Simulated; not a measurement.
# The (100) face of hcp Sc (10-atom slab): surface electronic structure

How far below the vacuum do the levels of the (100) face of hcp Sc (10-atom slab) lie, and where along the normal do they sit?

Program: an electronic-structure code. Level of theory: DFT, PBEsol, plane-wave PAW, default files, scalar-relativistic. Results are calculated unless marked as measured.

## Step 1: The starting structure

It takes space group P6_3/mmc (No. 194, hexagonal). The conventional cell has a = 3.309 Å, b = 3.309 Å, c = 5.273 Å, α = 90.00°, β = 90.00°, γ = 120.00°. Sc has 12 Sc at 3.26 to 3.31 Å nearest.

As a file:

```cif
data_structure
_symmetry_space_group_name_H-M 'P6_3/mmc'
_symmetry_Int_Tables_number 194
_cell_length_a 3.3090
_cell_length_b 3.3090
_cell_length_c 5.2733
_cell_angle_alpha 90.000
_cell_angle_beta 90.000
_cell_angle_gamma 120.000
_cell_volume 50.00
loop_
_atom_site_label
_atom_site_type_symbol
_atom_site_symmetry_multiplicity
_atom_site_Wyckoff_symbol
_atom_site_fract_x
_atom_site_fract_y
_atom_site_fract_z
_atom_site_occupancy
Sc1 Sc 2 c 0.66667 0.33333 0.75000 1
```

## Step 2: The crystal that the slab is cut from

The crystal itself, as given and without relaxation, is the reference for what the surface changes.

Input file input.yaml:

```yaml
crystal:
  lattice:
    - [3.309, 0.0, 0.0]
    - [-1.6545, 2.8656780611, 0.0]
    - [0.0, 0.0, 5.2733]
  atoms:
    - { symbol: Sc, position: [0.6666666667, 0.3333333333, 0.75] }
    - { symbol: Sc, position: [0.3333333333, 0.6666666667, 0.25] }
kpoints:
  mp_grid: { grid: [12, 12, 4] }
scf:
  occupations: { method: fermi_dirac, width: 0.05 }
  n_extra_bands: 4
hamiltonian:
  xc: pbesol
  pseudopotentials: { kind: paw }
output:
  forces: true
  stress: true
```

Launch:

```
> dft run input.yaml --threads 4 --pin off --max-ram 12288MiB --backend cpu --events-out ev --progress --plain --runs-dir out
```

Numbers of over 12 decimals in the logs are rounded to 6 here.

Log:

```text
scf.n_extra_bands = 4 over 11 filled bands (N_el = 22.0): the run solves 15 bands
Engine: dft, x86_64-unknown-linux-gnu
Pseudopotentials: kind: paw
Pseudopotential: Sc, paw, valence charge 11, recommended cutoff 420 eV (normal), Sc.paw
Functional definition: PBEsol
  exchange = pbesol_x
  correlation = pbesol_c
Crystal: 2 atoms, lattice volume = 50.004 Å³
Basis set: ecut = 420 eV, 989 PW (Γ), exchange–correlation on 48×48×72 points (8 copies of the dense FFT grid, shifted against one another)
Bands: 15, of which v1, the nominal top of the filled ones, is band 11 counted from 1 (10 counted from 0)
Symmetry: 24 space group operations
Space group: P63/mmc (ITA 194), of the structure as read, at distance tolerance 3.7e-5 Å
k-points: 57 of 576
Non-local potential: Sc, projectors of the file, l = 0: 3, l = 1: 2, l = 2: 3, l = 3: 1
PAW form: soft (Blöchl's): semilocal exchange-correlation on the pseudo side does not see the compensation charge
PAW frozen core: Sc, regenerated for the run's functional, and the local potential with it (the file was generated under x = pbe(κ = 0.804, μ = 0.219515), c = pbe(β = 0.066725))
PAW one-centre angular grid: Sc, 590 points (default); XC on 64 Gauss nodes
Initial density: superposition of atomic densities (neutral atoms: chi_scale 0, normalization atom), corrected by the library's trained network
Initial wavefunctions: pseudopotential atomic-orbital guess
Functional: x = pbesol(κ = 0.804, μ = 0.123457), c = pbesol(β = 0.046)
SCF iter   1: F=—  HF=-4222.734507 eV  |F-HF|=—  |Δ(HF+E_count)|=         —  Δρ=4.13e-3  dr2=7.89e-3  ethr=1.77e-3  ⟨swp⟩=3.5  Hψ=3605  notcnv=0
preconditioner: auto → none  [metal: Δε(μ)=0.030 eV  Ē_g=2.496 eV  σ=0.050 eV  W_gap=0.15  n_scr=8 (ndim 8)  ℏωp=12.9 eV  f_vac=0.000  D(μ)=3.45/eV (n_scr^D=34)  sad-step TF]
SCF iter   2: F=—  HF=-4222.731759 eV  |F-HF|=—  |Δ(HF+E_count)|=   2.75e-3  Δρ=1.96e-3  dr2=1.99e-3  ethr=3.58e-5  ⟨swp⟩=2.6  Hψ=1756  notcnv=0
SCF iter   3: F=—  HF=-4222.731173 eV  |F-HF|=—  |Δ(HF+E_count)|=   5.86e-4  Δρ=1.50e-4  dr2=5.92e-6  ethr=9.04e-6  ⟨swp⟩=3.0  Hψ=1694  notcnv=0
SCF iter   4: F=—  HF=-4222.731141 eV  |F-HF|=—  |Δ(HF+E_count)|=   3.23e-5  Δρ=2.57e-5  dr2=1.92e-7  ethr=2.69e-8  ⟨swp⟩=2.0  Hψ=1029  notcnv=0
iter 5 did not close the SCF: its close was put off for the readings that it lacked (scf_convergence_deferred on its scf_iter line)
SCF iter   5: F=-4222.731141 eV  HF=-4222.731141 eV  |F-HF|=2.31e-9  |Δ(HF+E_count)|=   1.86e-7  Δρ=3.34e-6  dr2=3.38e-9  ethr=8.74e-10  ⟨swp⟩=2.1  Hψ=1352  notcnv=0
SCF iter   6: F=-4222.731141 eV  HF=-4222.731141 eV  |F-HF|=5.37e-11  |Δ(HF+E_count)|=  9.05e-10  Δρ=4.70e-7  dr2=9.39e-11  ethr=1.54e-11  ⟨swp⟩=1.0  Hψ=2579  notcnv=0
SCF 1 converged in 6 iterations: F = -4222.731141 eV  dr2 = 9.39e-11
  greatest PAW one-centre occupation: 0.998 electrons in one spin orbital (limit 2), on the Sc atom at site 1 (counted from 0), in its partial waves of l = 0
SCF converged after 6 iterations
Free energy (F): -4222.731141 eV
Harris-Foulkes:  -4222.731141 eV  (|F-HF|=5.37e-11)
Internal energy: -4222.701193 eV  (E = F + TS)
E sigma→0 (E₀):  -4222.716167 eV
Entropy (-TS):   -0.029947 eV (-14.974 meV/atom)
Fermi energy:    8.994302 eV
--- Per-component energies (eV) ---
  E_band       = -341.602160
  E_kinetic    = 519.334757
  E_local      = -1698.831046  (includes V_loc(G=0)·N_el)
  E_nonlocal   = 168.461558
  E_hartree    = 578.313393
  E_xc         = -205.534099
  E_vxc        = -255.561085  (∫ρ·V_xc dr)
  E_paw        = -1863.916130  (= ΣΔE_a)
  E_vpaw       = -231.633067  (= ΣTr[D̂ρ^β])
  E_aug_tail   = 0.000022  (compensation charges beyond the density's cutoff)
  E_ewald      = -1720.787699
  E_core_change = 0.258050  (= ΣΔE_core)
  E_smearing   = -0.029947  (= −TS)
  E_closure    = -0.000000  (closes the sum)
  Σ components = -4222.731141   (vs F -4222.731141, Δ=0.00e0)
--- Forces (eV/Å), atoms counted from 1 ---
  atom   1  Sc     0.00000000     0.00000000     0.00000000
  atom   2  Sc     0.00000000    -0.00000000     0.00000000
  max |Σ_I F_I| component: 9.25e-18 eV/Å
--- Stress (GPa, compression-positive) ---
       -2.245043       0.000000       0.000000
        0.000000      -2.245043       0.000000
        0.000000       0.000000      -4.336714
  P = ⅓ Tr σ = -2.9423 GPa (-29.423 kbar)
```

Wall time 5 s (4 threads of Intel Xeon at 2.50GHz (Skylake/Cascade Lake), shared host); peak memory 0.38 GiB; 5.3 s of CPU time.

Numbers from this step:

```
free energy             : -4222.7311 eV
energy at zero smearing : -4222.7162 eV
smearing term TS        : 0.02995 eV
Fermi energy            : 8.994 eV
symmetry operations     : 24
pressure                : -2.942 GPa
```

At -2.9 GPa the cell is away from the equilibrium volume of this level: left free, it would shrink.

## Step 3: Relaxing the atoms

System of this step: Sc. The cell holds 10 atoms: 10 Sc. Its edges and angles: a = 3.309 Å, b = 5.273 Å, c = 28.418 Å, α = 90.0°, β = 90.0°, γ = 90.0°. It derives from Sc. How the cell was made: stoichiometric; both faces alike. Regions: L1, 1 atom (1 Sc); L2, 1 atom (1 Sc); L3, 1 atom (1 Sc); mid, 2 atoms (2 Sc); rest, 5 atoms (5 Sc). Vacuum lies along c.

The cut or typed positions aren't at rest, and spectra shift with geometry, so the relaxation comes first. 4 atoms are held to stand for the bulk.

Input file input.yaml:

```yaml
crystal:
  lattice:
    - [3.309, 0.0, 0.0]
    - [0.0, 5.2733, 0.0]
    - [0.0, 0.0, 28.4179382648]
  atoms:
    - { symbol: Sc, position: [0.75, 0.25, 0.718487671] }
    - { symbol: Sc, position: [0.25, 0.75, 0.684874183] }
    - { symbol: Sc, position: [0.25, 0.25, 0.617647207] }
    - { symbol: Sc, position: [0.75, 0.75, 0.584033719] }
    - { symbol: Sc, position: [0.75, 0.25, 0.516806744] }
    - { symbol: Sc, position: [0.25, 0.75, 0.483193256] }
    - { symbol: Sc, position: [0.25, 0.25, 0.415966281] }
    - { symbol: Sc, position: [0.75, 0.75, 0.382352793] }
    - { symbol: Sc, position: [0.75, 0.25, 0.315125817] }
    - { symbol: Sc, position: [0.25, 0.75, 0.281512329] }
kpoints:
  mp_grid: { grid: [10, 6, 1] }
scf:
  occupations: { method: fermi_dirac, width: 0.05 }
  n_extra_bands: 10
hamiltonian:
  xc: pbesol
  pseudopotentials: { kind: paw }
output:
  forces: true
  write_potential: true
  volumetric_format: []
relax:
  f_tol: 0.03
  max_steps: 45
  constraints: [{ sites: [3, 4, 5, 6] }]
```

Log:

```text
[...]
Crystal: 10 atoms, lattice volume = 495.875 Å³
Basis set: ecut = 420 eV, 9745 PW (Γ), exchange–correlation on 48×72×384 points (8 copies of the dense FFT grid, shifted against one another)
Bands: 65, of which v1, the nominal top of the filled ones, is band 55 counted from 1 (54 counted from 0)
Symmetry: 8 space group operations
[...]
k-points: 24 of 60
[...]
SCF iter   1: F=—  HF=-21110.684051 eV  |F-HF|=—  |Δ(HF+E_count)|=         —  Δρ=4.23e-3  dr2=1.26e-1  ethr=1.77e-3  ⟨swp⟩=11.6  Hψ=7912  notcnv=0
[...]
SCF iter   6: F=-21110.663987 eV  HF=-21110.663989 eV  |F-HF|=1.69e-6  |Δ(HF+E_count)|=   7.82e-6  Δρ=2.33e-5  dr2=5.27e-6  ethr=2.05e-8  ⟨swp⟩=14.5  Hψ=14951  notcnv=0
SCF 1 converged in 6 iterations: F = -21110.663987 eV  dr2 = 5.27e-6
[...]
relax step   1: F+E_penalty+E_count = -21110.66398728 eV  Δ(F+E_penalty+E_count) = +0.000e0 eV  max|allowed force component| = 4.635e-1 eV/Å  Δτ_max = 0.0000 Å  (6 SCF iters, dr2 threshold 2.25e-5 eV, accepted)
[...]
SCF iter   1: F=—  HF=-21111.099821 eV  |F-HF|=—  |Δ(HF+E_count)|=         —  Δρ=9.69e-3  dr2=4.19e0  ethr=3.10e-3  ⟨swp⟩=6.2  Hψ=3830  notcnv=0
[...]
SCF iter   7: F=-21110.836882 eV  HF=-21110.836884 eV  |F-HF|=1.91e-6  |Δ(HF+E_count)|=   6.77e-6  Δρ=2.60e-5  dr2=4.48e-6  ethr=1.22e-8  ⟨swp⟩=14.5  Hψ=15075  notcnv=0
SCF 2 converged in 7 iterations: F = -21110.836882 eV  dr2 = 4.48e-6
[...]
relax step   2: F+E_penalty+E_count = -21110.83688163 eV  Δ(F+E_penalty+E_count) = -1.729e-1 eV  max|allowed force component| = 7.240e-2 eV/Å  Δτ_max = 0.1946 Å  (7 SCF iters, dr2 threshold 1.34e-5 eV, accepted)
SCF iter   1: F=—  HF=-21110.846466 eV  |F-HF|=—  |Δ(HF+E_count)|=         —  Δρ=2.23e-3  dr2=4.84e-1  ethr=8.44e-4  ⟨swp⟩=2.1  Hψ=2450  notcnv=0
[...]
SCF iter   7: F=-21110.838359 eV  HF=-21110.838359 eV  |F-HF|=5.05e-8  |Δ(HF+E_count)|=   3.65e-7  Δρ=2.88e-6  dr2=7.28e-8  ethr=9.09e-11  ⟨swp⟩=10.1  Hψ=11869  notcnv=0
SCF 3 converged in 7 iterations: F = -21110.838359 eV  dr2 = 7.28e-8
relax step   3: F+E_penalty+E_count = -21110.83835924 eV  Δ(F+E_penalty+E_count) = -1.478e-3 eV  max|allowed force component| = 2.472e-2 eV/Å  Δτ_max = 0.0294 Å  (7 SCF iters, accepted)
NSCF: frozen V_eff on 24 k-points
the search or the solves at the SCF's close seem to have found levels that the self-consistency loop had missed (the run counts 2). By its estimate they hold 2.53e-10 electrons. The energies and the density leave them out; if the run goes on with those levels, later outputs use occupations computed again with them
WARN: The output density's exchange-correlation potential varies sharply where the density is thin. Do not read a vacuum level from v_tot or v_xc, or from such a field of the output density. On a cell that repeats whose density bears no net charge and no dipole along the vacuum's axis use v_es (v_loc + v_h of the components); under efield.dipole_correction with no amplitude use v_es + v_field, which holds any externa [...]
SCF converged after 7 iterations
Free energy (F): -21110.838359 eV
[...]
Internal energy: -21110.666380 eV  (E = F + TS)
E sigma→0 (E₀):  -21110.752370 eV
Entropy (-TS):   -0.171979 eV (-17.198 meV/atom)
Fermi energy:    2.864733 eV
[...]
--- Forces (eV/Å), atoms counted from 1 ---
  atom   1  Sc     0.00000000     0.00000000    -0.01029953
  atom   2  Sc     0.00000000     0.00000000     0.01180607
  atom   3  Sc     0.00000000     0.00000000     0.02472108
  atom   4  Sc    -0.00000000     0.00000000    -0.17726986
  atom   5  Sc    -0.00000000     0.00000000    -0.10420133
  atom   6  Sc    -0.00000000     0.00000000     0.10420133
  atom   7  Sc    -0.00000000     0.00000000     0.17726986
  atom   8  Sc     0.00000000     0.00000000    -0.02472108
  atom   9  Sc     0.00000000     0.00000000    -0.01180607
  atom  10  Sc     0.00000000     0.00000000     0.01029953
  max |Σ_I F_I| component: 2.78e-17 eV/Å
--- Band table (eV; the first three rows and the last of 24) ---
  k-point 0: bands = [... 51 lower, 2.3592, 2.6477, 2.7217, 2.8374, 3.0539, 3.0798, 3.4944, 3.6409, ... 6 higher]
  k-point 1: bands = [... 51 lower, 2.4408, 2.6533, 2.7126, 2.9067, 3.0474, 3.2071, 3.5808, 3.6869, ... 6 higher]
  k-point 2: bands = [... 51 lower, 2.6174, 2.8073, 2.8367, 3.0345, 3.1950, 3.3600, 3.5137, 3.5901, ... 6 higher]
  k-point 23: bands = [... 51 lower, 2.8345, 2.9072, 2.9072, 2.9461, 2.9461, 2.9943, 2.9943, 3.3227, ... 6 higher]
--- Relaxed structure (3 steps of the walk, 3 accepted, 0 SCFs on fresh bases) ---
  F+E_penalty+E_count = -21110.83835924 eV   max|allowed force component| = 2.472e-2 eV/Å
  atoms:
    - { symbol: Sc, position: [0.750000, 0.25, 0.710946] }
    - { symbol: Sc, position: [0.25, 0.750000, 0.678078] }
    - { symbol: Sc, position: [0.25, 0.25, 0.617372] }
    - { symbol: Sc, position: [0.750000, 0.750000, 0.584034] }
    - { symbol: Sc, position: [0.750000, 0.25, 0.516806744] }
    - { symbol: Sc, position: [0.25, 0.750000, 0.483193] }
    - { symbol: Sc, position: [0.25, 0.25, 0.415966] }
    - { symbol: Sc, position: [0.750000, 0.750000, 0.382628] }
    - { symbol: Sc, position: [0.750000, 0.25, 0.321922] }
    - { symbol: Sc, position: [0.25, 0.750000, 0.289054] }
```

Wall time 2 min (4 threads); peak memory 1.4 GiB; 5 min of CPU time.

Relaxation path:

| step | energy less that of the first step (eV) | largest force component (eV/Å) |
| --- | --- | --- |
| 1 | 0.0000 | 0.4635 |
| 2 | -0.1729 | 0.0724 |
| 3 | -0.1744 | 0.0247 |

The run keeps the 8 symmetry operations that it works with, so distortions that break them were not tested.

The atoms that moved most (Å):

| atom | dx | dy | dz | length |
| --- | --- | --- | --- | --- |
| Sc1 | 0.000 | 0.000 | -0.214 | 0.214 |
| Sc10 | 0.000 | 0.000 | 0.214 | 0.214 |
| Sc9 | 0.000 | 0.000 | 0.193 | 0.193 |
| Sc2 | 0.000 | 0.000 | -0.193 | 0.193 |
| Sc3 | 0.000 | 0.000 | -0.008 | 0.008 |
| Sc8 | 0.000 | 0.000 | 0.008 | 0.008 |

Final coordinates:

```cif
data_structure
_symmetry_space_group_name_H-M 'P 1'
_symmetry_Int_Tables_number 1
_cell_length_a 3.3090
_cell_length_b 5.2733
_cell_length_c 28.4179
_cell_angle_alpha 90.000
_cell_angle_beta 90.000
_cell_angle_gamma 90.000
_cell_volume 495.87
loop_
_atom_site_label
_atom_site_type_symbol
_atom_site_fract_x
_atom_site_fract_y
_atom_site_fract_z
_atom_site_occupancy
Sc1 Sc 0.75000 0.25000 0.71095 1
Sc2 Sc 0.25000 0.75000 0.67808 1
Sc3 Sc 0.25000 0.25000 0.61737 1
Sc4 Sc 0.75000 0.75000 0.58403 1
Sc5 Sc 0.75000 0.25000 0.51681 1
Sc6 Sc 0.25000 0.75000 0.48319 1
Sc7 Sc 0.25000 0.25000 0.41597 1
Sc8 Sc 0.75000 0.75000 0.38263 1
Sc9 Sc 0.75000 0.25000 0.32192 1
Sc10 Sc 0.25000 0.75000 0.28905 1
```

This step gave:

| Quantity | Value |
| --- | --- |
| free energy | -21110.8384 eV |
| energy at zero smearing | -21110.7524 eV |
| smearing term TS | 0.1720 eV |
| Fermi energy | 2.865 eV |
| symmetry operations | 8 |
| work function, upper face | 3.553 eV |
| work function, lower face | 3.553 eV |

The relaxation ends 17 meV an atom lower, with a largest force component of 0.025 eV/Å on the free atoms.

## Step 4: Layer-resolved bands, DOS and potential

The main run: bands along the zone's path, each state's share in the top and middle regions, the DOS and the planar potential.

Input file input.yaml:

```yaml
crystal:
  lattice:
    - [3.309, 0.0, 0.0]
    - [0.0, 5.2733, 0.0]
    - [0.0, 0.0, 28.4179382648]
  atoms:
    - { symbol: Sc, position: [0.75, 0.25, 0.7109459407] }
    - { symbol: Sc, position: [0.25, 0.75, 0.6780777012] }
    - { symbol: Sc, position: [0.25, 0.25, 0.6173724246] }
    - { symbol: Sc, position: [0.75, 0.75, 0.584033719] }
    - { symbol: Sc, position: [0.75, 0.25, 0.516806744] }
    - { symbol: Sc, position: [0.25, 0.75, 0.483193256] }
    - { symbol: Sc, position: [0.25, 0.25, 0.415966281] }
    - { symbol: Sc, position: [0.75, 0.75, 0.3826275754] }
    - { symbol: Sc, position: [0.75, 0.25, 0.3219222988] }
    - { symbol: Sc, position: [0.25, 0.75, 0.2890540593] }
kpoints:
  mp_grid: { grid: [12, 8, 1] }
scf:
  occupations: { method: fermi_dirac, width: 0.05 }
  n_extra_bands: 15
hamiltonian:
  xc: pbesol
  pseudopotentials: { kind: paw }
output:
  forces: true
  write_potential: true
  volumetric_format: []
  efg: { contact_densities: true }
  dos:
    projected: true
    de: 0.05
    e_range: [-30, 12]
    method: { smearing: { sigma: 0.15, scheme: gaussian } }
  eigenstates:
    kpoints:
      - [0.5, 0.0, 0.0]
      - [0.46428571, 0.0, 0.0]
      - [0.42857143, 0.0, 0.0]
      - [0.39285714, 0.0, 0.0]
      - [0.35714286, 0.0, 0.0]
      - [0.32142857, 0.0, 0.0]
      # [... 40 more points ...]
      - [0.5, 0.1, 0.0]
      - [0.5, 0.05, 0.0]
    e_range: [-8.0, 4.0]
    unfold:
      supercell_matrix: [[1, 0, 0], [0, 1, 0], [0, 0, 1]]
      layers:
        axis: 3
        edges: [0.148298, 0.352275, 0.436779, 0.563221, 0.647725, 0.851701]
```

Log:

```text
[...]
Crystal: 10 atoms, lattice volume = 495.875 Å³
Basis set: ecut = 420 eV, 9745 PW (Γ), exchange–correlation on 48×72×384 points (8 copies of the dense FFT grid, shifted against one another)
Bands: 70, of which v1, the nominal top of the filled ones, is band 55 counted from 1 (54 counted from 0)
Symmetry: 8 space group operations
[...]
k-points: 35 of 96
[...]
SCF iter   1: F=—  HF=-21110.859166 eV  |F-HF|=—  |Δ(HF+E_count)|=         —  Δρ=4.49e-3  dr2=2.39e-1  ethr=1.77e-3  ⟨swp⟩=10.0  Hψ=12222  notcnv=0
[...]
SCF iter   8: F=-21110.835212 eV  HF=-21110.835212 eV  |F-HF|=4.68e-8  |Δ(HF+E_count)|=   2.43e-7  Δρ=2.39e-6  dr2=3.35e-8  ethr=9.09e-11  ⟨swp⟩=14.2  Hψ=17359  notcnv=0
SCF 1 converged in 8 iterations: F = -21110.835212 eV  dr2 = 3.35e-8
[...]
SCF converged after 8 iterations
Free energy (F): -21110.835212 eV
[...]
Internal energy: -21110.659819 eV  (E = F + TS)
E sigma→0 (E₀):  -21110.747516 eV
Entropy (-TS):   -0.175393 eV (-17.539 meV/atom)
Fermi energy:    2.864180 eV
[...]
--- Forces (eV/Å), atoms counted from 1 ---
  atom   1  Sc     0.00000000     0.00000000    -0.00836894
  atom   2  Sc     0.00000000     0.00000000     0.01167003
  atom   3  Sc     0.00000000     0.00000000     0.02518500
  atom   4  Sc     0.00000000     0.00000000    -0.18080398
  atom   5  Sc     0.00000000     0.00000000    -0.10427324
  atom   6  Sc     0.00000000     0.00000000     0.10427324
  atom   7  Sc     0.00000000     0.00000000     0.18080398
  atom   8  Sc     0.00000000     0.00000000    -0.02518500
  atom   9  Sc     0.00000000     0.00000000    -0.01167003
  atom  10  Sc     0.00000000     0.00000000     0.00836894
  max |Σ_I F_I| component: 2.52e-29 eV/Å
--- PAW observables at the nuclei: V_zz in 10²¹ V/m², potentials from the cell's mean, atoms counted from 1 ---
  atom   1  Sc V_zz =    -3.161930   η = 0.5820   by run symmetry: allowed
            electrostatic potential = -2361.099181 V   contact ρ = 48433.755991 e/Å³
  atom   2  Sc V_zz =    +0.810504   η = 0.9624   by run symmetry: allowed
            electrostatic potential = -2361.569955 V   contact ρ = 48433.510731 e/Å³
  atom   3  Sc V_zz =    +0.409205   η = 0.5580   by run symmetry: allowed
            electrostatic potential = -2361.872210 V   contact ρ = 48432.806202 e/Å³
  atom   4  Sc V_zz =    -1.483133   η = 0.5379   by run symmetry: allowed
            electrostatic potential = -2361.787718 V   contact ρ = 48432.528840 e/Å³
  atom   5  Sc V_zz =    +0.669801   η = 0.9062   by run symmetry: allowed
            electrostatic potential = -2361.632288 V   contact ρ = 48432.771466 e/Å³
  atom   6  Sc V_zz =    +0.669801   η = 0.9062   by run symmetry: allowed
            electrostatic potential = -2361.632288 V   contact ρ = 48432.771466 e/Å³
  atom   7  Sc V_zz =    -1.483133   η = 0.5379   by run symmetry: allowed
            electrostatic potential = -2361.787718 V   contact ρ = 48432.528840 e/Å³
  atom   8  Sc V_zz =    +0.409205   η = 0.5580   by run symmetry: allowed
            electrostatic potential = -2361.872210 V   contact ρ = 48432.806202 e/Å³
  atom   9  Sc V_zz =    +0.810504   η = 0.9624   by run symmetry: allowed
            electrostatic potential = -2361.569955 V   contact ρ = 48433.510731 e/Å³
  atom  10  Sc V_zz =    -3.161930   η = 0.5820   by run symmetry: allowed
            electrostatic potential = -2361.099181 V   contact ρ = 48433.755991 e/Å³
--- Band table (eV; the first three rows and the last of 35) ---
  k-point 0: bands = [... 51 lower, 2.3567, 2.6446, 2.7195, 2.8367, 3.0500, 3.0775, 3.4927, 3.6394, ... 11 higher]
  k-point 1: bands = [... 51 lower, 2.4059, 2.6386, 2.7096, 2.8783, 3.0388, 3.1574, 3.5448, 3.6659, ... 11 higher]
  k-point 2: bands = [... 51 lower, 2.5175, 2.7149, 2.7369, 2.9672, 3.0900, 3.2958, 3.5957, 3.6636, ... 11 higher]
  k-point 34: bands = [... 51 lower, 2.8334, 2.9035, 2.9035, 2.9419, 2.9419, 2.9905, 2.9905, 3.3201, ... 11 higher]
```

It took 1.9 min on 4 threads; peak memory 1.9 GiB.

Numbers from this step:

| Property | Result |
| --- | --- |
| free energy | -21110.8352 eV |
| energy at zero smearing | -21110.7475 eV |
| smearing term TS | 0.1754 eV |
| Fermi energy | 2.864 eV |
| zero of energy | Fermi level |
| share of occupied states in no projected shell | 0.0147 of the occupied states in the window |
| DOS at the Fermi level | 21.31 states/eV/cell |
| work function, upper face | 3.556 eV |
| work function, lower face | 3.556 eV |

(Continued in part 2 of 2.)

[Logs are printed without paths, hosts, clocks, repeated set-up lines and the standing remarks that a program may print on its own settings, such as how far it seeks lower states.]

[Hosts, paths, dates, database ids (printed as entryN), source tags and the programs' standing remarks are cut or masked in the printed files.]

[Maps of the electrostatic potential energy from the program leave out the sawtooth potential of an applied field or a dipole correction, so their vacuum need not be flat; work functions include it.]
